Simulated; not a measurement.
Computed results, one entry a study.

```json
{"subject": "TiRh (Pm-3m): coupling and resistivity against added charge", "lattice_ang": [[3.0708, 0.0, 0.0], [0.0, 3.0708, 0.0], [-0.0, 0.0, 3.0708]], "atoms": [["Ti", 0.5, 0.5, 0.5], ["Rh", 1.0, 1.0, 0.0]], "method": "DFT PBEsol, scalar-relativistic, plane waves, PAW; PAW set soft_1", "program": "unnamed code", "settings_of_one_run": "cutoff 420 eV, 8×8×8 k-mesh, Methfessel-Paxton occupations, smearing width 0.2 eV, 12×12×12 scattering mesh, 2×2×2 q-mesh, PAW set soft 1", "cost": "9 runs, 3.4 min in all on 4 threads of INTEL XEON PLATINUM 8581C at 2.10GHz (Emerald Rapids), shared host (the runs of this entry)", "notes": "The resistivity is not converged: the component that moves most changes by 25 % between the two finest meshes at 300 K. The cell is held at the neutral lattice, and the background stands in for dopants, which would also scatter. With +0.2 and +0.4 electrons a cell a mode turns imaginary on these meshes. At 800 K the mean free path from ρℓ/ρ falls to about 0.32 nm in the direction where it is shortest, a few atomic spacings, where real metals begin to saturate below the Boltzmann values. In the run quoted no mode is imaginary at the wavevectors of the 2×2×2 mesh; another run of the session found or stopped at an imaginary mode. Only scattering by harmonic phonons counts; impurities, grain boundaries and thermal expansion are left out.", "results": {"run": "PBEsol, q 2×2×2, k 8×8×8, scattering 12×12×12", "coupling_constant_lambda": "2.11", "log_mean_phonon_energy_omega_log": "9.89 meV", "states_at_the_fermi_level": "1.33 states/eV/spin/cell", "resistivity_at_300_k": "68.2 μΩ cm", "drude_plasma_energy": "5.69 eV", "resistivity_times_mean_free_path": "6.02 × 10⁻¹⁶ Ω m²", "hall_coefficient_at_300_k": "-19 × 10⁻¹¹ m³/C", "change_between_its_two_finest_scattering_meshes": "λ 2 %, resistivity at 300 K 25 %", "time_of_that_run": "34 s", "minus_0p4_electrons_a_cell_n_e_f_lambda_rho_300_k": "1.21 states/eV a spin, 0.851, 41.0 μΩ cm", "minus_0p2_electrons_a_cell_n_e_f_lambda_rho_300_k": "1.23 states/eV a spin, 1.35, 55.0 μΩ cm", "minus_0p1_electrons_a_cell_n_e_f_lambda_rho_300_k": "1.20 states/eV a spin, 1.65, 61.8 μΩ cm", "plus_0_electrons_a_cell_n_e_f_lambda_rho_300_k": "1.33 states/eV a spin, 2.11, 68.2 μΩ cm", "plus_0p1_electrons_a_cell_n_e_f_lambda_rho_300_k": "1.45 states/eV a spin, 2.75, 77.7 μΩ cm"}}
```

[Logs are printed without paths, hosts, clocks, repeated set-up lines and the standing remarks that a program may print on its own settings, such as how far it seeks lower states.]

[Hosts, paths, dates, database ids (printed as entryN), source tags and the programs' standing remarks are cut or masked in the printed files.]
